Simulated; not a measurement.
# B_Si (+1) in a 108-atom cell of SiC (P6_3mc)

One charge state (+1) of a substitutional impurity in SiC (P6_3mc), run in a cell of 108 host atoms with 1 Si taken out and 1 B put in.

Main program and level: unnamed code; plane-wave PAW DFT, r2SCAN; relaxation and single points of a defect supercell at fixed charge in a uniform background.

## Step 1: Starting point

The cell holds 108 atoms: 53 Si, 54 C and 1 B. Its edges and angles: a = 9.236 Å, b = 9.236 Å, c = 15.108 Å, α = 90.0°, β = 90.0°, γ = 120.0°. It derives from SiC (space group P6_3mc). Nearest the centre at fractional (0.667, 0.667, 0.500): B101 at 0.00 Å, C71 at 1.89 Å, C107 at 1.89 Å, C59 at 1.89 Å, C104 at 1.89 Å, Si77 at 3.08 Å, Si53 at 3.08 Å, Si5 at 3.08 Å. The cell carries charge +1.

Known beforehand: the electronic dielectric constant, (7.09, 7.09, 7.35), and the static one, (10.43, 10.43, 10.95), computed on the host (DFPT, PBEsol, on the r2SCAN cell), and a cell off the functional's own equilibrium shifts the ionic part.

The cell's shortest repeat is 9.2 Å.

## Step 2: Geometry, r2SCAN

Each atom starts 0.05 Å or so off its site in a random direction: a symmetric start keeps its symmetry, and would miss off-centre moves and Jahn–Teller distortions. Forces are taken at one point at (¼, ¼, ¼). The cell holds 1 electron fewer than the neutral one, with a uniform background that keeps it neutral on the whole.

Contents of qp1.relax/input.yaml:

```yaml
crystal:
  lattice:
    - [3.07866498, 0.0, 0.0]
    - [-1.53933249, 2.66620208, 0.0]
    - [0.0, 0.0, 15.1078644]
  atoms:
    - { symbol: Si, position: [0.33333333, 0.66666667, 0.8329854] }
    - { symbol: Si, position: [0.66666667, 0.33333333, 0.3329854] }
    - { symbol: Si, position: [0.66666667, 0.33333333, 0.66650102] }
    - { symbol: Si, position: [0.33333333, 0.66666667, 0.16650102] }
    - { symbol: Si, position: [0.0, 0.0, 0.49972248] }
    - { symbol: Si, position: [0.0, 0.0, 0.99972248] }
    - { symbol: C, position: [0.0, 0.0, 0.87436694] }
    - { symbol: C, position: [0.0, 0.0, 0.37436694] }
    - { symbol: C, position: [0.33333333, 0.66666667, 0.70799668] }
    - { symbol: C, position: [0.66666667, 0.33333333, 0.20799668] }
    - { symbol: C, position: [0.66666667, 0.33333333, 0.54152848] }
    - { symbol: C, position: [0.33333333, 0.66666667, 0.04152848] }
  supercell: [3, 3, 1]
  defects: [{ substitution: { at: 100, symbol: B } }]
total_charge: 1
basis:
  ecutwfc: 500
  xc_grid: 2
hamiltonian:
  xc: r2scan
  pseudopotentials: { kind: paw, paw: { folder: soft_1 } }
kpoints:
  mp_grid: { grid: [1, 1, 1], shift: [0.25, 0.25, 0.25] }
scf:
  occupations: { method: fixed }
  max_iter: 100
output:
  forces: true
  charged_corrections:
    epsilon: [7.09, 7.09, 7.35]
    static_epsilon: [10.43, 10.43, 10.95]
relax:
  f_tol: 0.02
  max_steps: 80
  random_displacement: { amplitude: 0.05, seed: 1657 }
checkpoint:
  write: "../qp1.relax.run"
  compress: false
  write_wavefunctions: true
  write_every: 100000
```

Command:

```
dft run input.yaml --threads 4 --pin off --max-ram 15073MiB --backend cpu --events-out ev --progress --plain --runs-dir out
```

Numbers of over 12 decimals in the logs are rounded to 6 here.

What it wrote:

```text
[... repeated set-up lines and file paths are left out, and long positions are rounded to six places ...]
Engine: dft, aarch64-unknown-linux-gnu
Pseudopotentials: kind: paw
Pseudopotential: Si, paw, valence charge 4, recommended cutoff 500 eV (meta_gga), soft_1/Si.paw
Pseudopotential: C, paw, valence charge 4, recommended cutoff 500 eV (meta_gga), soft_1/C.paw
Pseudopotential: B, paw, valence charge 3, recommended cutoff 500 eV (meta_gga), soft_1/B.paw
Functional definition: r2SCAN
  parameter k0 = 0.174
  parameter k1 = 0.065
  parameter a1 = 4.9479
  exchange = r2scan_x(k0 = k0, k1 = k1, a1 = a1)
  correlation = r2scan_c
Crystal: 108 atoms, lattice volume = 1116.095 Å³
Basis set: ecut = 500 eV, 28399 PW (Γ), exchange–correlation on 144×144×240 points (8 copies of the dense FFT grid, shifted against one another)
Bands: 323, of which v1, the nominal top of the filled ones, is band 215 counted from 1 (214 counted from 0)
Symmetry: 1 space group operations
k-points: 1
Non-local potential: Si, projectors of the file, l = 0: 2, l = 1: 2, l = 2: 1
Non-local potential: C, projectors of the file, l = 0: 2, l = 1: 2, l = 2: 1
Non-local potential: B, projectors of the file, l = 0: 2, l = 1: 2, l = 2: 1
PAW form: soft (Blöchl's): semilocal exchange-correlation on the pseudo side does not see the compensation charge
PAW frozen core: Si, regenerated for the run's functional (the file was generated under x = pbe(κ = 0.804, μ = 0.219515), c = pbe(β = 0.066725))
PAW frozen core: C, regenerated for the run's functional (the file was generated under x = pbe(κ = 0.804, μ = 0.219515), c = pbe(β = 0.066725))
PAW frozen core: B, regenerated for the run's functional (the file was generated under x = pbe(κ = 0.804, μ = 0.219515), c = pbe(β = 0.066725))
PAW one-centre angular grid: Si, 302 points (default); XC on 160 Gauss nodes
PAW one-centre angular grid: C, 302 points (default); XC on 219 of its mesh's 2255 points in the sphere
PAW one-centre angular grid: B, 302 points (default); XC on 223 of its mesh's 2233 points in the sphere
Initial density: superposition of atomic densities (chi_scale 0.1, normalization cell, long waves kept (reshape's long-wave potential 0.08 eV rms))
Initial wavefunctions: pseudopotential atomic-orbital guess
Functional: x = r2scan, c = r2scan; τ floored in thin density (d = 2e-4 eV/Å³)
SCF iter   1: F=—  HF=-47713.293639 eV  |F-HF|=—  |Δ(HF+E_count)|=         —  Δρ=1.32e-1  dr2=2.38e2  dr2_τ=2.69e1  ethr=3.10e-3  ⟨swp⟩=5.0  Hψ=1106  notcnv=0  defer=105
preconditioner: auto → Resta (q_TF=auto, 2.327 Å⁻¹)  ε∞=3.9  [insulator: Δε(μ)=0.172 eV  Ē_g=13.609 eV  n_scr=244 (ndim 8)  ℏωp=23.0 eV  f_vac=0.000  ε∞_Penn≈3.9]
SCF iter   2: F=—  HF=-47654.215113 eV  |F-HF|=—  |Δ(HF+E_count)|=    5.91e1  Δρ=4.86e-2  dr2=2.61e1  dr2_τ=2.79e0  ethr=3.10e-3  ⟨swp⟩=3.0  Hψ=675  notcnv=0  defer=103
SCF iter   3: F=—  HF=-47656.058673 eV  |F-HF|=—  |Δ(HF+E_count)|=    1.84e0  Δρ=2.06e-2  dr2=6.27e0  dr2_τ=2.07e-1  ethr=3.10e-3  ⟨swp⟩=3.0  Hψ=430  notcnv=0  defer=105
SCF iter   4: F=—  HF=-47656.279722 eV  |F-HF|=—  |Δ(HF+E_count)|=   2.21e-1  Δρ=1.00e-2  dr2=3.45e0  dr2_τ=9.41e-2  ethr=1.46e-3  ⟨swp⟩=3.0  Hψ=352  notcnv=0  defer=105
SCF iter   5: F=—  HF=-47656.116672 eV  |F-HF|=—  |Δ(HF+E_count)|=   1.63e-1  Δρ=2.56e-3  dr2=1.43e-1  dr2_τ=4.04e-3  ethr=8.03e-4  ⟨swp⟩=3.0  Hψ=253  notcnv=0  defer=105
SCF iter   6: F=—  HF=-47656.110344 eV  |F-HF|=—  |Δ(HF+E_count)|=   6.33e-3  Δρ=1.09e-3  dr2=2.50e-2  dr2_τ=6.62e-4  ethr=3.33e-5  ⟨swp⟩=3.0  Hψ=389  notcnv=0  defer=106
SCF iter   7: F=—  HF=-47656.111585 eV  |F-HF|=—  |Δ(HF+E_count)|=   1.24e-3  Δρ=5.72e-4  dr2=1.48e-2  dr2_τ=3.19e-4  ethr=5.81e-6  ⟨swp⟩=3.0  Hψ=338  notcnv=0  defer=106
SCF iter   8: F=—  HF=-47656.110671 eV  |F-HF|=—  |Δ(HF+E_count)|=   9.14e-4  Δρ=1.95e-4  dr2=1.76e-3  dr2_τ=3.56e-5  ethr=3.44e-6  ⟨swp⟩=2.0  Hψ=281  notcnv=0  defer=106
SCF iter   9: F=—  HF=-47656.110060 eV  |F-HF|=—  |Δ(HF+E_count)|=   6.11e-4  Δρ=6.20e-5  dr2=6.17e-5  dr2_τ=5.60e-6  ethr=4.08e-7  ⟨swp⟩=2.0  Hψ=330  notcnv=0  defer=106
SCF iter  10: F=-47656.110053 eV  HF=-47656.110057 eV  |F-HF|=4.29e-6  |Δ(HF+E_count)|=   3.06e-6  Δρ=2.67e-5  dr2=1.00e-5  dr2_τ=4.62e-7  ethr=2.33e-9  ⟨swp⟩=5.0  Hψ=1082  notcnv=0
SCF 1 converged in 10 iterations: F = -47656.110053 eV  dr2 = 1.00e-5
  greatest PAW one-centre occupation: 0.669 electrons in one spin orbital (limit 2), on the C atom at site 34 (counted from 0), in its partial waves of l = 0
relax step   1: F+E_penalty+E_count = -47656.11005272 eV  Δ(F+E_penalty+E_count) = +0.000e0 eV  max|allowed force component| = 2.288e0 eV/Å  Δτ_max = 0.0000 Å  (10 SCF iters, dr2 threshold 1.00e-5 eV, accepted)
[... the SCF cycles and remarks between the steps are left out from here to the last step ...]
relax step   2: F+E_penalty+E_count = -47659.08420783 eV  Δ(F+E_penalty+E_count) = -2.974e0 eV  max|allowed force component| = 1.253e0 eV/Å  Δτ_max = 0.1262 Å  (7 SCF iters, dr2 threshold 1.00e-4 eV, accepted)
relax step   3: F+E_penalty+E_count = -47659.86720305 eV  Δ(F+E_penalty+E_count) = -7.830e-1 eV  max|allowed force component| = 6.746e-1 eV/Å  Δτ_max = 0.1321 Å  (7 SCF iters, dr2 threshold 9.81e-5 eV, accepted)
relax step   4: F+E_penalty+E_count = -47659.94020955 eV  Δ(F+E_penalty+E_count) = -7.301e-2 eV  max|allowed force component| = 5.562e-1 eV/Å  Δτ_max = 0.1227 Å  (6 SCF iters, dr2 threshold 1.00e-4 eV, accepted)
relax step   5: F+E_penalty+E_count = -47659.67820662 eV  Δ(F+E_penalty+E_count) = +2.620e-1 eV  max|allowed force component| = 1.135e0 eV/Å  Δτ_max = 0.0951 Å  (7 SCF iters, dr2 threshold 8.97e-5 eV, rejected (line search))
relax step   6: F+E_penalty+E_count = -47659.97460770 eV  Δ(F+E_penalty+E_count) = -3.440e-2 eV  max|allowed force component| = 1.071e-1 eV/Å  Δτ_max = 0.0465 Å  (9 SCF iters, accepted)
relax step   7: F+E_penalty+E_count = -47659.97758664 eV  Δ(F+E_penalty+E_count) = -2.979e-3 eV  max|allowed force component| = 4.677e-2 eV/Å  Δτ_max = 0.0198 Å  (7 SCF iters, dr2 threshold 7.17e-7 eV, accepted)
relax step   8: F+E_penalty+E_count = -47659.97964222 eV  Δ(F+E_penalty+E_count) = -2.056e-3 eV  max|allowed force component| = 6.587e-2 eV/Å  Δτ_max = 0.0195 Å  (7 SCF iters, accepted)
relax step   9: F+E_penalty+E_count = -47659.99141826 eV  Δ(F+E_penalty+E_count) = -1.178e-2 eV  max|allowed force component| = 1.264e-1 eV/Å  Δτ_max = 0.1171 Å  (8 SCF iters, dr2 threshold 8.27e-7 eV, accepted)
relax step  10: F+E_penalty+E_count = -47659.99647231 eV  Δ(F+E_penalty+E_count) = -5.054e-3 eV  max|allowed force component| = 1.220e-1 eV/Å  Δτ_max = 0.0147 Å  (5 SCF iters, dr2 threshold 1.60e-5 eV, accepted)
relax step  11: F+E_penalty+E_count = -47660.00239183 eV  Δ(F+E_penalty+E_count) = -5.920e-3 eV  max|allowed force component| = 9.724e-2 eV/Å  Δτ_max = 0.0318 Å  (5 SCF iters, dr2 threshold 1.39e-5 eV, accepted)
relax step  12: F+E_penalty+E_count = -47659.97618089 eV  Δ(F+E_penalty+E_count) = +2.621e-2 eV  max|allowed force component| = 6.234e-1 eV/Å  Δτ_max = 0.1981 Å  (7 SCF iters, dr2 threshold 6.01e-6 eV, rejected (line search))
relax step  13: F+E_penalty+E_count = -47660.00523924 eV  Δ(F+E_penalty+E_count) = -2.847e-3 eV  max|allowed force component| = 2.122e-1 eV/Å  Δτ_max = 0.0991 Å  (8 SCF iters, accepted)
relax step  14: F+E_penalty+E_count = -47660.01778924 eV  Δ(F+E_penalty+E_count) = -1.255e-2 eV  max|allowed force component| = 9.355e-2 eV/Å  Δτ_max = 0.0181 Å  (5 SCF iters, dr2 threshold 2.86e-5 eV, accepted)
relax step  15: F+E_penalty+E_count = -47660.01135939 eV  Δ(F+E_penalty+E_count) = +6.430e-3 eV  max|allowed force component| = 7.496e-2 eV/Å  Δτ_max = 0.0302 Å  (6 SCF iters, dr2 threshold 1.70e-6 eV, rejected (line search))
SCF iter   1: F=—  HF=-47660.019635 eV  |F-HF|=—  |Δ(HF+E_count)|=         —  Δρ=1.67e-3  dr2=2.84e-2  dr2_τ=2.87e-2  ethr=1.01e-4  ⟨swp⟩=5.0  Hψ=610  notcnv=0  defer=106
SCF iter   2: F=—  HF=-47660.020640 eV  |F-HF|=—  |Δ(HF+E_count)|=   1.00e-3  Δρ=9.66e-4  dr2=8.90e-3  dr2_τ=2.34e-4  ethr=6.60e-6  ⟨swp⟩=4.0  Hψ=518  notcnv=0  defer=106
SCF iter   3: F=—  HF=-47660.020288 eV  |F-HF|=—  |Δ(HF+E_count)|=   3.52e-4  Δρ=5.08e-4  dr2=5.75e-3  dr2_τ=2.56e-4  ethr=2.07e-6  ⟨swp⟩=3.0  Hψ=408  notcnv=0  defer=106
SCF iter   4: F=—  HF=-47660.019839 eV  |F-HF|=—  |Δ(HF+E_count)|=   4.48e-4  Δρ=9.27e-5  dr2=8.45e-5  dr2_τ=3.56e-6  ethr=1.34e-6  ⟨swp⟩=2.0  Hψ=281  notcnv=0  defer=106
SCF iter   5: F=—  HF=-47660.019418 eV  |F-HF|=—  |Δ(HF+E_count)|=   4.22e-4  Δρ=2.66e-5  dr2=1.19e-5  dr2_τ=8.80e-7  ethr=1.97e-8  ⟨swp⟩=2.0  Hψ=424  notcnv=0  defer=102
SCF iter   6: F=—  HF=-47660.019418 eV  |F-HF|=—  |Δ(HF+E_count)|=   4.00e-7  Δρ=6.95e-6  dr2=7.16e-7  dr2_τ=4.30e-8  ethr=2.76e-9  ⟨swp⟩=2.0  Hψ=344  notcnv=0  defer=102
SCF iter   7: F=-47660.019418 eV  HF=-47660.019418 eV  |F-HF|=1.30e-9  |Δ(HF+E_count)|=   1.16e-7  Δρ=1.95e-6  dr2=4.26e-8  dr2_τ=2.35e-9  ethr=2.33e-11  ⟨swp⟩=5.0  Hψ=1115  notcnv=0
SCF 16 converged in 7 iterations: F = -47660.019418 eV  dr2 = 4.26e-8
relax step  16: F+E_penalty+E_count = -47660.01941812 eV  Δ(F+E_penalty+E_count) = -1.629e-3 eV  max|allowed force component| = 1.868e-2 eV/Å  Δτ_max = 0.0147 Å  (7 SCF iters, accepted)
NSCF: frozen V_eff on 1 k-points
the band table was solved once a step of the walk had ended and its energy, with any forces and stress, was formed, with the checks that follow a solve (1717 applications of the Hamiltonian). They found nothing against the state; [...]
iter 1 solved again at ethr=9.99e-12 eV; its pass at ethr=3.10e-3 eV (dr2=4.30e-8 eV) is discarded
SCF iter   1: F=—  HF=-47660.019418 eV  |F-HF|=—  |Δ(HF+E_count)|=         —  Δρ=1.95e-6  dr2=4.27e-8  dr2_τ=2.35e-9  ethr=9.99e-12  ⟨swp⟩=1.0  Hψ=898  notcnv=0
SCF iter   2: F=-47660.019418 eV  HF=-47660.019418 eV  |F-HF|=5.74e-9  |Δ(HF+E_count)|=   1.01e-8  Δρ=1.13e-6  dr2=1.00e-8  dr2_τ=5.21e-10  ethr=9.93e-12  ⟨swp⟩=3.0  Hψ=745  notcnv=0
SCF 17 converged in 2 iterations: F = -47660.019418 eV  dr2 = 1.00e-8
NSCF: frozen V_eff on 1 k-points
the band table was solved once a step of the walk had ended and its energy, with any forces and stress, was formed, with the checks that follow a solve (1049 applications of the Hamiltonian). They found nothing against the state; [...]
SCF converged after 2 iterations
Free energy (F): -47660.019418 eV
Harris-Foulkes:  -47660.019418 eV  (|F-HF|=5.74e-9)
Internal energy: -47660.019418 eV  (E = F + TS)
E sigma→0 (E₀):  -47660.019418 eV
Fermi energy:    8.992009 eV
--- Per-component energies (eV) ---
  E_band       = 1319.262168
  E_kinetic    = 7173.378546
  E_local      = -5155.736559  (includes V_loc(G=0)·N_el)
  E_nonlocal   = 2363.553895
  E_hartree    = 1735.625790
  E_xc         = -5437.307658
  E_vxc        = -6325.079003  (∫ρ·V_xc dr)
  E_paw        = -33033.055779  (= ΣΔE_a)
  E_vpaw       = -502.912970  (= ΣTr[D̂ρ^β])
  E_aug_tail   = 0.000788  (compensation charges beyond the density's cutoff)
  E_vtau       = 294.805903  (kinetic-family band-sum trace: ∫τ·v_τ [+ j·A + Jᵃ·Aᵃ] dr)
  E_ewald      = -15301.071256
  E_core_change = -5.407186  (= ΣΔE_core)
  E_smearing   = -0.000000  (= −TS)
  E_closure    = -0.000000  (closes the sum)
  E_deformation_potential = 17.977837  (in the stress; not in F)
  Σ components = -47660.019418   (vs F -47660.019418, Δ=0.00e0)
--- Forces (eV/Å), atoms counted from 1 ---
  atom   1  Si     0.00195601    -0.00008368     0.00058408
  atom   2  Si     0.00000674    -0.00100533    -0.00049772
  [... 2 atoms left out ...]
  atom   5  Si     0.00260633     0.00348697     0.00160414
  [... 47 atoms left out ...]
  atom  53  Si     0.00212842     0.00352660    -0.00003017
  [... 5 atoms left out ...]
  atom  59  C      0.00205846     0.00083444    -0.01074806
  [... 5 atoms left out ...]
  atom  65  Si     0.00019136     0.00320423     0.00298551
  [... 5 atoms left out ...]
  atom  71  C     -0.01862912     0.00818399     0.00346300
  [... 5 atoms left out ...]
  atom  77  Si    -0.00086658    -0.00009111     0.00356483
  [... 11 atoms left out ...]
  atom  89  Si     0.00288342    -0.00373941     0.00106337
  [... 11 atoms left out ...]
  atom 101  B     -0.00354209    -0.00569604    -0.01225724
  [... 2 atoms left out ...]
  atom 104  C      0.00333109    -0.00586022     0.00479773
  [... 2 atoms left out ...]
  atom 107  C     -0.00256993    -0.00327294    -0.00339278
  [... 1 atom left out ...]
  max |Σ_I F_I| component: 6.09e-2 eV/Å
--- Charged-cell corrections in eV (Makov–Payne, q = +1.000 e, ε = [10.430, 10.430, 10.950]) ---
  F (periodic)     = -47660.019418  (uncorrected; the corrections below are reported, never added to it)
  E_corr1          = +0.166523  (monopole, q²α_M/2ε̄L, of the cell on which ε is isotropic)
  F Makov-Payne    = -47659.852895  (F + E_corr1; no measured alignment; for a localised charge, not one spread in a band: unchecked)
  no potential alignment in this run, which stands beside a crystal: run the host's input off dft write-host-input, and read the two finished runs by dft place-levels (neither reads a slab, a wire or a sheet, whose cell leaves a vacuum)
--- Band table (eV) ---
  k-point 0: bands = ["-6.4998", "-6.2145", "-6.0526", "-5.9765", [... 315 left out ...] "17.9675", "17.9774", "18.0298", "18.0645"]
--- Relaxed structure (16 steps of the walk, 13 accepted, 0 SCFs on fresh bases) ---
  F+E_penalty+E_count = -47660.01941812 eV   max|allowed force component| = 1.868e-2 eV/Å
  atoms:
    - { symbol: Si, position: [0.111770, 0.220886, 0.833158] }
    - { symbol: Si, position: [0.222064, 0.111662, 0.332553] }
    [... 2 atoms left out ...]
    - { symbol: Si, position: [-0.004018, -0.003625, 0.498406] }
    [... 47 atoms left out ...]
    - { symbol: Si, position: [0.336811, 0.337099, 0.498420] }
    [... 5 atoms left out ...]
    - { symbol: C, position: [0.564519, 0.461571, 0.538286] }
    [... 5 atoms left out ...]
    - { symbol: Si, position: [0.329937, 0.663066, 0.498436] }
    [... 5 atoms left out ...]
    - { symbol: C, position: [0.545008, 0.788423, 0.545282] }
    [... 5 atoms left out ...]
    - { symbol: Si, position: [0.669988, 0.003416, 0.498481] }
    [... 11 atoms left out ...]
    - { symbol: Si, position: [0.668816, 0.336338, 0.498605] }
    [... 11 atoms left out ...]
    - { symbol: B, position: [0.686425, 0.646693, 0.491749] }
    [... 2 atoms left out ...]
    - { symbol: C, position: [0.668546, 0.665125, 0.383859] }
    [... 2 atoms left out ...]
    - { symbol: C, position: [0.871848, 0.768955, 0.538228] }
    [... 1 atom left out ...]
```

It took 6 min on 4 threads of Arm Neoverse V2, shared host; peak memory 3 GiB; 23 min of CPU time.

The steps of the relaxation:

| step | energy less that of the first step (eV) | largest force component (eV/Å) |
| --- | --- | --- |
| 1 | 0.0000 | 2.2880 |
| 2 | -2.9742 | 1.2531 |
| 3 | -3.7572 | 0.6746 |
| 4 | -3.8302 | 0.5562 |
| 5 | -3.5682 | 1.1347 |
| 6 | -3.8646 | 0.1071 |
| 7 | -3.8675 | 0.0468 |
| 8 | -3.8696 | 0.0659 |
| 9 | -3.8814 | 0.1264 |
| 10 | -3.8864 | 0.1220 |
| 11 | -3.8923 | 0.0972 |
| 12 | -3.8661 | 0.6234 |
| 13 | -3.8952 | 0.2122 |
| 14 | -3.9077 | 0.0935 |
| 15 | -3.9013 | 0.0750 |
| 16 | -3.9094 | 0.0187 |

Relaxation steps 5, 12, 15 were tried and not accepted.

The atoms that moved most (Å, from the sites as typed, ahead of the random displacement, the mean shift of all atoms taken out):

| atom | dx | dy | dz | length |
| --- | --- | --- | --- | --- |
| B101 | 0.270 | -0.156 | -0.120 | 0.334 |
| C71 | -0.151 | 0.089 | 0.057 | 0.184 |
| C59 | -0.001 | 0.141 | -0.049 | 0.149 |
| C107 | -0.121 | -0.066 | -0.049 | 0.147 |
| C104 | 0.020 | -0.008 | 0.144 | 0.146 |
| Si62 | 0.017 | -0.006 | 0.049 | 0.052 |
| Si99 | -0.018 | -0.027 | -0.030 | 0.044 |
| Si51 | 0.013 | 0.028 | -0.031 | 0.044 |

The largest force component ends at 0.0187 eV/Å, within the tolerance of 0.02 eV/Å. The energy fell by 3.91 eV, counted from the randomly displaced start.

Neighbours of B101 at the end:

| atom | distance (Å) |
| --- | --- |
| C104 | 1.656 |
| C59 | 1.661 |
| C107 | 1.664 |
| C71 | 2.405 |
| Si89 | 2.791 |
| Si29 | 2.791 |
| Si50 | 2.890 |
| Si98 | 2.892 |

(Continued in part 2 of 2.)

[Logs are printed without paths, hosts, clocks, repeated set-up lines and the standing remarks that a program may print on its own settings, such as how far it seeks lower states.]

[Hosts, paths, dates, database ids (printed as entryN), source tags and the programs' standing remarks are cut or masked in the printed files.]

[A defect's name tells the site on which it was built; relaxed atoms can leave that site.]

[For some hosts the program warned that the k-mesh of the response run may be too coarse for force constants and the static dielectric constant; such warnings are not shown here.]
